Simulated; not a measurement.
# Bare YIn3 nanowire along [111] (31 atoms): cheaper and dearer calculations compared

Aim: see how far forces and energy of bare YIn3 nanowire along [111] (31 atoms) move when the settings change, and what each change costs. A setting counts as converged where the r.m.s. difference of forces stays under 1 % of the r.m.s. force.

Main program and level: unnamed code; Kohn-Sham DFT, PBE, PAW (set soft_2), plane waves.

## Step 1: The structure

The cell holds 31 atoms: 24 In and 7 Y. Cell: a = 21.758 Å, b = 21.390 Å, c = 7.967 Å, α = 90.0°, β = 90.0°, γ = 90.0°. It derives from YIn3 (Cu3Au-type). Round section of size parameter 5.53 Å cut from Cu3Au-type YIn3 (cell 4.6, 4.6, 4.6, 90, 90, 90) along [111], 1 period, 12 Å of vacuum; not relaxed, displaced by a Gaussian of 0.02 Å. Vacuum lies along a and b. The structure repeats along c.

Coordinates:

```xyz
31
Lattice="21.7581 0.0000 0.0000 0.0000 21.3897 0.0000 0.0000 0.0000 7.9674" Properties=species:S:1:pos:R:3
In    9.2496    9.7246    2.6470
In    5.9735    9.7580    2.6803
In    7.6480    6.9236    2.6622
In    9.2481    5.9654    5.3007
Y     7.6225    8.7976    5.3371
In    9.2485    7.8575    0.0335
In    9.2302   15.3839    2.6226
Y     7.5951   12.5241    2.6534
In    5.9904   11.6123    5.3154
In    9.2678   11.6221    5.2938
In    7.6066   14.4877    5.3528
In    9.2674   13.5185    0.0097
In    7.6036   10.6921    7.9336
In   15.7835    9.7503    2.6665
In   12.5398    9.7569    2.6431
In   14.1060    6.9204    2.6728
Y    10.8810    6.9431    2.6470
In   12.5165    6.0366    5.3141
In   10.9219    8.7858    5.3134
Y    14.1227    8.7764    5.3049
In   12.5133    7.8973    7.9046
Y    10.8764   10.6771    0.0188
In   10.8917   12.5761    2.6543
In   12.4939   15.3614    2.6622
Y    14.1092   12.5504    2.7065
In   12.5329   11.6146    5.2922
In   15.7476   11.6476    5.3379
In   14.1031   14.4582    5.3245
Y    10.8669   14.4205    5.2906
In   12.4826   13.5038    0.0017
In   14.1556   10.6959    0.0104
```

Before any run, some limits are plain. The electron count is odd and the run has no spin polarisation.

## Step 2: Plane-wave single point

The first run fixes the reference, at a cutoff of 420 eV.

Contents of input.yaml:

```yaml
crystal:
  lattice:
    - [21.75807, 0.0, 0.0]
    - [0.0, 21.38971, 0.0]
    - [0.0, 0.0, 7.96743]
  atoms:
    - { symbol: In, position: [0.42511, 0.45464, 0.33223] }
    - { symbol: In, position: [0.27454, 0.4562, 0.33641] }
    - { symbol: In, position: [0.3515, 0.32369, 0.33414] }
    - { symbol: In, position: [0.42504, 0.27889, 0.6653] }
    [... 21 atom lines left out ...]
    - { symbol: In, position: [0.57601, 0.543, 0.66423] }
    - { symbol: In, position: [0.72376, 0.54454, 0.66997] }
    - { symbol: In, position: [0.64818, 0.67594, 0.66828] }
    - { symbol: "Y", position: [0.49944, 0.67418, 0.66403] }
    - { symbol: In, position: [0.5737, 0.63132, 0.00021] }
    - { symbol: In, position: [0.65059, 0.50005, 0.00131] }
kpoints:
  mp_grid: { grid: [1, 1, 3] }
hamiltonian:
  xc: pbe
scf:
  occupations: { method: cold, width: 0.15 }
output:
  forces: true
  populations: true
  dos:
    method: { smearing: { sigma: 0.08 } }
    de: 0.1
    projected: { site_lists: { In: [In], "Y": ["Y"] } }
  eigenvalues: true
  write_density: true
  write_potential: true
  volumetric_format: npy
  elf: true
```

Run with:

```
dft run input.yaml --threads 4 --pin off --max-ram 8192MiB --backend cpu --events-out ev --progress --plain --runs-dir out
```

Numbers of over 12 decimals in the logs are rounded to 6 here.

Log:

```text
Engine: dft, aarch64-unknown-linux-gnu
Pseudopotentials: kind: paw
Pseudopotential: In, paw, valence charge 13, recommended cutoff 420 eV (normal), In.paw
Pseudopotential: Y, paw, valence charge 11, recommended cutoff 420 eV (normal), Y.paw
[... 5 lines on functional and potentials left out ...]
Crystal: 31 atoms, lattice volume = 3708.032 Å³
Basis set: ecut = 420 eV, 72493 PW (Γ), exchange–correlation on 300×288×108 points (8 copies of the dense FFT grid, shifted against one another)
Bands: 234, of which v1, the nominal top of the filled ones, is band 195 counted from 1 (194 counted from 0)
Symmetry: 1 space group operations
Space group: P1 (ITA 1), of the structure as read, at distance tolerance 1.5e-4 Å
k-points: 2 of 3 (time reversal used)
[... 5 lines on functional and potentials left out ...]
Initial density: superposition of atomic densities (neutral atoms: chi_scale 0, normalization atom), corrected by the library's trained network
Initial wavefunctions: pseudopotential atomic-orbital guess
Functional: x = pbe(κ = 0.804, μ = 0.219515), c = pbe(β = 0.066725)
SCF iter   1: F=—  HF=-161287.251341 eV  |F-HF|=—  |Δ(HF+E_count)|=         —  Δρ=1.58e-3  dr2=4.28e-1  ethr=1.77e-3  ⟨swp⟩=8.0  Hψ=1697  notcnv=0
preconditioner: auto → LDOS  [insulator: Δε(μ)=0.160 eV  Ē_g=12.816 eV  σ=0.150 eV  W_gap=0.71  n_scr=420 (ndim 8)  ℏωp=11.1 eV  f_vac=0.701  D(μ)=11.17/eV (n_scr^D=20)  ε∞_Penn≈1.8  β→1.0]
SCF iter   2: F=—  HF=-161287.248011 eV  |F-HF|=—  |Δ(HF+E_count)|=   3.33e-3  S|Δr|=    0.00e0  Δρ=1.32e-3  dr2=3.44e-1  ethr=1.10e-4  ⟨swp⟩=2.5  Hψ=941  notcnv=0  defer=23
SCF iter   3: F=—  HF=-161287.198916 eV  |F-HF|=—  |Δ(HF+E_count)|=   4.91e-2  S|Δr|=    0.00e0  Δρ=3.61e-4  dr2=1.61e-2  ethr=8.83e-5  ⟨swp⟩=2.5  Hψ=795  notcnv=0  defer=23
SCF iter   4: F=—  HF=-161287.198035 eV  |F-HF|=—  |Δ(HF+E_count)|=   8.81e-4  S|Δr|=    0.00e0  Δρ=1.22e-4  dr2=1.15e-3  ethr=4.13e-6  ⟨swp⟩=2.5  Hψ=754  notcnv=0  defer=23
SCF iter   5: F=—  HF=-161287.198002 eV  |F-HF|=—  |Δ(HF+E_count)|=   3.33e-5  S|Δr|=    0.00e0  Δρ=4.43e-5  dr2=2.40e-4  ethr=2.96e-7  ⟨swp⟩=2.0  Hψ=755  notcnv=0  defer=23
SCF iter   6: F=—  HF=-161287.198036 eV  |F-HF|=—  |Δ(HF+E_count)|=   3.47e-5  S|Δr|=    0.00e0  Δρ=2.22e-5  dr2=5.78e-5  ethr=6.18e-8  ⟨swp⟩=3.0  Hψ=867  notcnv=0  defer=23
SCF iter   7: F=—  HF=-161287.198557 eV  |F-HF|=—  |Δ(HF+E_count)|=   5.21e-4  S|Δr|=    0.00e0  Δρ=9.70e-6  dr2=9.35e-6  ethr=1.49e-8  ⟨swp⟩=2.0  Hψ=801  notcnv=0
SCF iter   8: F=—  HF=-161287.198557 eV  |F-HF|=—  |Δ(HF+E_count)|=   1.02e-7  S|Δr|=    0.00e0  Δρ=4.17e-6  dr2=1.46e-6  ethr=2.40e-9  ⟨swp⟩=2.0  Hψ=759  notcnv=0
SCF iter   9: F=—  HF=-161287.198558 eV  |F-HF|=—  |Δ(HF+E_count)|=   6.68e-7  S|Δr|=    0.00e0  Δρ=1.33e-6  dr2=1.27e-7  ethr=3.76e-10  ⟨swp⟩=2.0  Hψ=764  notcnv=0
SCF iter  10: F=-161287.198558 eV  HF=-161287.198558 eV  |F-HF|=3.20e-10  |Δ(HF+E_count)|=   8.87e-8  S|Δr|=    0.00e0  Δρ=5.32e-7  dr2=2.91e-8  ethr=2.57e-11  ⟨swp⟩=20.5  Hψ=3717  notcnv=0
SCF 1 converged in 10 iterations: F = -161287.198558 eV  dr2 = 2.91e-8
  greatest PAW one-centre occupation: 0.993 electrons in one spin orbital (limit 2), on the Y atom at site 28 (counted from 0), in its partial waves of l = 0
WARN: The output density's exchange-correlation potential varies sharply where the density is thin. Do not read a vacuum level from v_tot or v_xc, or from such a field of the output density. On a cell that repeats whose density bears no net charge and no dipole along the vacuum's axis use v_es (v_loc + v_h of the components); [...]
SCF converged after 10 iterations
Stability not checked: this state was not tested for a lower state beside it, because cold or Methfessel-Paxton smearing, or corrected tetrahedra, fill the levels in a way that the test cannot read (fill_not_monotonic; see scf.lower_state_search)
Free energy (F): -161287.198558 eV
Harris-Foulkes:  -161287.198558 eV  (|F-HF|=3.20e-10)
Internal energy: -161287.257395 eV  (E = F + TS)
E sigma→0 (E₀):  -161287.218170 eV
Entropy (-TS):   0.058837 eV (1.898 meV/atom)
Fermi energy:    -0.636784 eV
--- Per-component energies (eV) ---
  E_band       = -5538.164029
  E_kinetic    = 7927.672621
  E_local      = -251476.332770  (includes V_loc(G=0)·N_el)
  E_nonlocal   = 9129.617221
  E_hartree    = 120112.646840
  E_xc         = -6383.217485
  E_vxc        = -3775.371966  (∫ρ·V_xc dr)
  E_paw        = -119440.826232  (= ΣΔE_a)
  E_vpaw       = -7569.059689  (= ΣTr[D̂ρ^β])
  E_aug_tail   = 0.000647  (compensation charges beyond the density's cutoff)
  E_ewald      = 78843.181764
  E_smearing   = 0.058837  (= −TS)
  E_closure    = 0.000000  (closes the sum)
  Σ components = -161287.198558   (vs F -161287.198558, Δ=0.00e0)
--- Forces (eV/Å), atoms counted from 1 ---
  atom   1  In     0.05216263     0.14278902     0.24181920
  atom   2  In     0.34707461    -0.23762056    -0.20051448
  atom   3  In    -0.06557209     0.35932630    -0.14025484
  atom   4  In     0.31555634     0.26877554     0.21677424
  atom   5  Y      0.27471343     0.03805567     0.03586510
  atom   6  In    -0.30826292    -0.46109907    -0.17449541
  atom   7  In     0.26497881    -0.24471484    -0.09181315
  atom   8  Y      0.30693054     0.04905887    -0.11030970
  atom   9  In     0.33931483     0.19021802     0.19642963
  atom  10  In     0.03071946    -0.07700046    -0.10856882
  atom  11  In     0.06270435    -0.46765463     0.06018717
  atom  12  In    -0.34476903     0.42950544     0.00812622
  atom  13  In    -0.50866973     0.03018231     0.08898358
  atom  14  In    -0.31650870    -0.15354101    -0.14667272
[...]
atom  30  In     0.35600451     0.48602593     0.00729344
  atom  31  In     0.53689922     0.00810546    -0.04643234
  max |Σ_I F_I| component: 2.75e-5 eV/Å
--- Band table (eV) ---
  k-point 0: bands = ["-43.9490", "-43.9313", "-43.8995", "-43.8938", [... 218 levels ...], "1.5848", "1.6054", "1.6607", "1.8576", "1.8626", "2.0412", "2.0525", "2.1179", "2.1296", "2.2143", "2.3650", "2.5051"]
  k-point 1: bands = ["-43.9490", "-43.9313", "-43.8995", "-43.8938", [... 218 levels ...], "1.6029", "1.7024", "1.7093", "1.7686", "1.8270", "1.8963", "1.9081", "1.9490", "2.0429", "2.0499", "2.1424", "2.1595"]
--- Löwdin populations: 31 sites ---
  site symbol       q [e]
     0     In     13.1279
     1     In     13.0901
     2     In     13.0899
[...]
30     In     13.1861
  spilling = 0.002116 (of n_electrons = 389.000000)
```

The job ended after 4.8 min (4 threads of Arm Neoverse N1, shared host; peak memory 5.1 GiB; 14 min of CPU time).

Reading the cycles: dr2 is the Hartree energy of the density residual (eV), the measure of convergence; HF is the Harris–Foulkes estimate of the energy, which meets the free energy F at convergence.

The program notes that it cut back its work space to fit the memory limit and the exchange-correlation potential is rough where the density is thin.

Numbers from this run:

```yaml
free_energy: -161287.1986 eV
free_energy_per_atom: -5202.8129 eV/atom
scf_cycles: 10
r_m_s_force_component: 0.2367 eV/Å
longest_force: 0.7205 eV/Å
fermi_energy: -0.6368 eV
levels_partly_filled_by_over_2_per_cent: 6
spilling_of_the_projection: 0.002116
```

The r.m.s. force component of 0.24 eV/Å sets the scale for the differences below.

## Step 3: Γ point alone

Dropping to Γ tests how far the cell itself samples the zone.

input.yaml, the sections that differ from step 2:

```yaml
kpoints:
  mp_grid: { grid: [1, 1, 1] }
output:
  forces: true
  populations: true
  dos:
    method: { smearing: { sigma: 0.08 } }
    de: 0.1
    projected: { site_lists: { In: [In], "Y": ["Y"] } }
  eigenvalues: true
# crystal, hamiltonian, scf: as in step 2
```

Log:

```text
[...]
Crystal: 31 atoms, lattice volume = 3708.032 Å³
Basis set: ecut = 420 eV, 72493 PW (Γ), exchange–correlation on 300×288×108 points (8 copies of the dense FFT grid, shifted against one another)
Bands: 234, of which v1, the nominal top of the filled ones, is band 195 counted from 1 (194 counted from 0)
Symmetry: 1 space group operations
[...]
k-points: 1
[...]
SCF iter   1: F=—  HF=-161287.646587 eV  |F-HF|=—  |Δ(HF+E_count)|=         —  Δρ=2.87e-3  dr2=1.86e0  ethr=1.77e-3  ⟨swp⟩=8.0  Hψ=904  notcnv=0
[...]
SCF iter  11: F=-161287.339515 eV  HF=-161287.339515 eV  |F-HF|=2.66e-8  |Δ(HF+E_count)|=   2.50e-7  S|Δr|=    0.00e0  Δρ=9.32e-7  dr2=5.60e-8  ethr=2.57e-11  ⟨swp⟩=16.0  Hψ=1175  notcnv=0
SCF 1 converged in 11 iterations: F = -161287.339515 eV  dr2 = 5.60e-8
[...]
SCF converged after 11 iterations
[...]
Free energy (F): -161287.339515 eV
[...]
Internal energy: -161287.293633 eV  (E = F + TS)
E sigma→0 (E₀):  -161287.324221 eV
Entropy (-TS):   -0.045882 eV (-1.480 meV/atom)
Fermi energy:    -0.686470 eV
[...]
--- Forces (eV/Å), atoms counted from 1 ---
  atom   1  In     0.13177028     0.17079583     0.45050741
  atom   2  In     0.12316275    -0.22473993    -0.20810713
  atom   3  In    -0.15570753     0.15689161    -0.16886744
  atom   4  In     0.18412645     0.09273039     0.23492357
  atom   5  Y      0.13798982    -0.04842669    -0.01209213
  atom   6  In    -0.32877222    -0.44814386    -0.15800645
  atom   7  In     0.13729346    -0.07841576    -0.11856234
  atom   8  Y      0.17041597     0.11730451    -0.06474928
  atom   9  In     0.13301068     0.16345978     0.21968860
  atom  10  In     0.09605719    -0.13614332    -0.30783728
  atom  11  In    -0.01649901    -0.25456479     0.09458045
  atom  12  In    -0.32836993     0.43373501     0.01798564
  atom  13  In    -0.49511309     0.01430310     0.07997524
  atom  14  In    -0.10193529    -0.13355878    -0.17341119
[...]
atom  30  In     0.36415409     0.49653085     0.01114486
  atom  31  In     0.56745920    -0.00902031    -0.06383956
  max |Σ_I F_I| component: 2.62e-5 eV/Å
--- Band table (eV) ---
[...]
--- Löwdin populations: 31 sites ---
  site symbol       q [e]
     0     In     13.1530
     1     In     13.1154
     2     In     13.1155
[...]
30     In     13.1677
  spilling = 0.002265 (of n_electrons = 389.000000)
```

Wall time 2.1 min (4 threads); peak memory 3 GiB.

Forces differ from the reference by 104 meV/Å r.m.s., 44 % of their size, far over a tolerance of 1 %; the energy by -4.5 meV/atom. The setting is coarser than the default on purpose.

## Step 4: Accuracy high

The program's preset is set to high. The cutoff stays at 420 eV, so this doesn't test the plane-wave basis.

input.yaml, the sections that differ from step 3:

```yaml
kpoints:
  mp_grid: { grid: [1, 1, 3] }
output:
  forces: true
  populations: true
  dos:
    method: { smearing: { sigma: 0.1 } }
    de: 0.1
    projected: { site_lists: { In: [In], "Y": ["Y"] } }
  eigenvalues: true
accuracy: high
# crystal, hamiltonian, scf: as in step 3
```

Log:

```text
[...]
Crystal: 31 atoms, lattice volume = 3708.032 Å³
Basis set: ecut = 420 eV, 72493 PW (Γ), exchange–correlation on 360×324×128 points (8 copies of the dense FFT grid, shifted against one another)
Bands: 234, of which v1, the nominal top of the filled ones, is band 195 counted from 1 (194 counted from 0)
Symmetry: 1 space group operations
[...]
k-points: 2 of 3 (time reversal used)
[...]
SCF iter   1: F=—  HF=-161287.251306 eV  |F-HF|=—  |Δ(HF+E_count)|=         —  Δρ=1.58e-3  dr2=4.28e-1  ethr=1.77e-3  ⟨swp⟩=8.0  Hψ=1697  notcnv=0
[...]
SCF iter   9: F=—  HF=-161287.198558 eV  |F-HF|=—  |Δ(HF+E_count)|=   5.46e-7  S|Δr|=    0.00e0  Δρ=1.36e-6  dr2=1.36e-7  ethr=3.86e-10  ⟨swp⟩=2.0  Hψ=764  notcnv=0
SCF iter  10: F=-161287.198558 eV  HF=-161287.198558 eV  |F-HF|=4.28e-9  |Δ(HF+E_count)|=   7.47e-8  S|Δr|=    0.00e0  Δρ=5.61e-7  dr2=3.27e-8  ethr=2.57e-11  ⟨swp⟩=15.0  Hψ=2282  notcnv=0
SCF 1 converged in 10 iterations: F = -161287.198558 eV  dr2 = 3.27e-8
[...]
SCF converged after 10 iterations
[...]
Free energy (F): -161287.198558 eV
[...]
Internal energy: -161287.257394 eV  (E = F + TS)
E sigma→0 (E₀):  -161287.218170 eV
Entropy (-TS):   0.058836 eV (1.898 meV/atom)
Fermi energy:    -0.636783 eV
[...]
Σ components = -161287.198558   (vs F -161287.198558, Δ=0.00e0)
--- Forces (eV/Å), atoms counted from 1 ---
  atom   1  In     0.05216213     0.14279024     0.24181969
  atom   2  In     0.34707473    -0.23761925    -0.20051496
  atom   3  In    -0.06557211     0.35932471    -0.14025562
  atom   4  In     0.31555646     0.26877254     0.21677475
[...]
atom  31  In     0.53690099     0.00810531    -0.04643225
  max |Σ_I F_I| component: 3.25e-5 eV/Å
--- Band table (eV) ---
[...]
--- Löwdin populations: 31 sites ---
  site symbol       q [e]
     0     In     13.1279
     1     In     13.0901
     2     In     13.0899
[...]
30     In     13.1861
  spilling = 0.002116 (of n_electrons = 389.000000)
```

Wall time 4.1 min (4 threads); peak memory 5.4 GiB; 13 min of CPU time.

Forces differ from the reference by 0.002 meV/Å r.m.s., 8.0e-4 % of their size.

## Step 5: Cutoff 300 eV

The basis is cut, and this run measures the price in accuracy. It goes from 420 to 300 eV.

Changes to input.yaml since step 4:

```diff
@@ -21,2 +21,3 @@
   eigenvalues: true
-accuracy: high
+basis:
+  ecutwfc: "300 eV"
```

Log:

```text
Warning: basis.ecutwfc = 300 eV is below the records' recommended 420 eV, and the density's cutoff is lower with it unless basis.ecutrho_ratio is high enough to keep the records' density cutoff: compare with a run at a higher cutoff
[...]
Crystal: 31 atoms, lattice volume = 3708.032 Å³
Basis set: ecut = 300 eV, 43815 PW (Γ), exchange–correlation on 250×250×96 points (8 copies of the dense FFT grid, shifted against one another)
Bands: 234, of which v1, the nominal top of the filled ones, is band 195 counted from 1 (194 counted from 0)
Symmetry: 1 space group operations
[...]
k-points: 2 of 3 (time reversal used)
[...]
SCF iter   1: F=—  HF=-161285.551844 eV  |F-HF|=—  |Δ(HF+E_count)|=         —  Δρ=2.04e-3  dr2=4.45e-1  ethr=1.77e-3  ⟨swp⟩=7.5  Hψ=1717  notcnv=0
[...]
SCF iter  10: F=-161285.489390 eV  HF=-161285.489390 eV  |F-HF|=2.33e-10  |Δ(HF+E_count)|=   9.36e-8  S|Δr|=    0.00e0  Δρ=5.63e-7  dr2=3.23e-8  ethr=2.57e-11  ⟨swp⟩=16.0  Hψ=1904  notcnv=0
SCF 1 converged in 10 iterations: F = -161285.489390 eV  dr2 = 3.23e-8
[...]
SCF converged after 10 iterations
[...]
Free energy (F): -161285.489390 eV
[...]
Internal energy: -161285.548380 eV  (E = F + TS)
E sigma→0 (E₀):  -161285.509053 eV
Entropy (-TS):   0.058990 eV (1.903 meV/atom)
Fermi energy:    -0.634535 eV
[...]
--- Forces (eV/Å), atoms counted from 1 ---
  atom   1  In     0.05220816     0.13915416     0.24051001
  atom   2  In     0.34048184    -0.23630160    -0.19914056
  atom   3  In    -0.06494490     0.35602404    -0.14224896
  atom   4  In     0.31290762     0.26345075     0.21562192
  atom   5  Y      0.26737372     0.03407930     0.03767880
  atom   6  In    -0.30923578    -0.46112342    -0.16836027
  atom   7  In     0.26412035    -0.24112885    -0.09679061
  atom   8  Y      0.29956282     0.05282719    -0.11136896
  atom   9  In     0.33438882     0.18780461     0.19815342
  atom  10  In     0.03397322    -0.07839091    -0.11081990
  atom  11  In     0.05881843    -0.46084772     0.06394161
  atom  12  In    -0.34121565     0.43213877     0.01119849
  atom  13  In    -0.51042594     0.03169985     0.08429784
  atom  14  In    -0.31249723    -0.15332378    -0.14859048
[...]
atom  30  In     0.35263666     0.48673135     0.00872409
  atom  31  In     0.53689636     0.00715797    -0.04625857
  max |Σ_I F_I| component: 2.33e-5 eV/Å
--- Band table (eV) ---
[...]
--- Löwdin populations: 31 sites ---
  site symbol       q [e]
     0     In     13.1275
     1     In     13.0898
     2     In     13.0896
[...]
30     In     13.1858
  spilling = 0.002114 (of n_electrons = 389.000000)
```

The job ended after 2.4 min (4 threads; peak memory 4.2 GiB; 7.7 min of CPU time).

The program notes that the cutoff lies under the one recommended for these potentials.

Forces differ from the reference by 3.3 meV/Å r.m.s., 1.4 % of their size, over a tolerance of 1 %; the energy by +55 meV/atom. The setting is coarser than the default on purpose.

[end of part 1 of 2]

[Logs are printed without paths, hosts, clocks, repeated set-up lines and the standing remarks that a program may print on its own settings, such as how far it seeks lower states.]

[Hosts, paths, dates, database ids (printed as entryN), source tags and the programs' standing remarks are cut or masked in the printed files.]
